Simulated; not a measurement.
Entries from a set of simulations; values are calculated unless marked as measured.

### How cost and error scale: Pnnm (COD entry) AlH3, size series (24 atoms) repeated

It takes space group Pnnm (No. 58, orthorhombic). The conventional cell has a = 5.381 Å, b = 7.356 Å, c = 5.775 Å, α = 90.00°, β = 90.00°, γ = 90.00°. Nearest to Al lie 6 H at 1.77 to 1.78 Å. Nearest to Al lie 6 H at 1.66 to 1.79 Å. Nearest to H lie 2 Al at 1.67 Å. H has 2 Al at 1.78 to 1.79 Å nearest. H has 2 Al at 1.68 to 1.71 Å nearest. H has 2 Al at 1.66 to 1.77 Å nearest. Pnnm (COD entry) AlH3 (cell 5.381, 7.356, 5.775, 90, 90, 90), 1 x 1 x 1 conventional cells; ideal positions. Farther neighbours are not listed.

```yaml
method: Kohn-Sham DFT, PBE, PAW (set soft_2), plane waves (and 2 further levels or steps)
program: unnamed code
settings_of_one_run: cutoff 420 eV, 5×4×5 k-mesh, fixed occupations, threads 8, outputs asked (dos, eigenvalues, forces, populations, stress), repeats 1×1×1, PAW set soft 2
cost: 7 runs, 15 min in all on 8 threads of AMD EPYC 7B13 (Zen 3), shared host (the runs of this entry)
notes: In some support-function runs the search for missed states was left out or partial. The highest filled and lowest empty levels differ by 3.18 eV (on the run’s k-points); a semilocal functional tends to put such gaps too low.
free_energy_per_atom: -146.2421 eV/atom
density: 1.308 g/cm³
pressure: 0.1863 GPa
r_m_s_force_component: 0.3617 eV/Å
spacing_of_highest_filled_and_lowest_empty_level: 3.175 eV
wall_time_of_the_7_dft_runs: 15 min
```

Repeating the cell at Γ samples more k-points: in plane waves the energy difference from the dense mesh goes from -33.3 meV/atom at 24 atoms to 0.142 at 432, and the force difference from 198 to 1.1 meV/Å; the gap goes from 3.85 to 3.33 eV. At 1152 atoms truncation (run in mixed precision) changes the energy by +0.0006 meV/atom and takes 2.1 times the time of the full density matrix.

[Logs are printed without paths, hosts, clocks, repeated set-up lines and the standing remarks that a program may print on its own settings, such as how far it seeks lower states.]

[Hosts, paths, dates, database ids (printed as entryN), source tags and the programs' standing remarks are cut or masked in the printed files.]
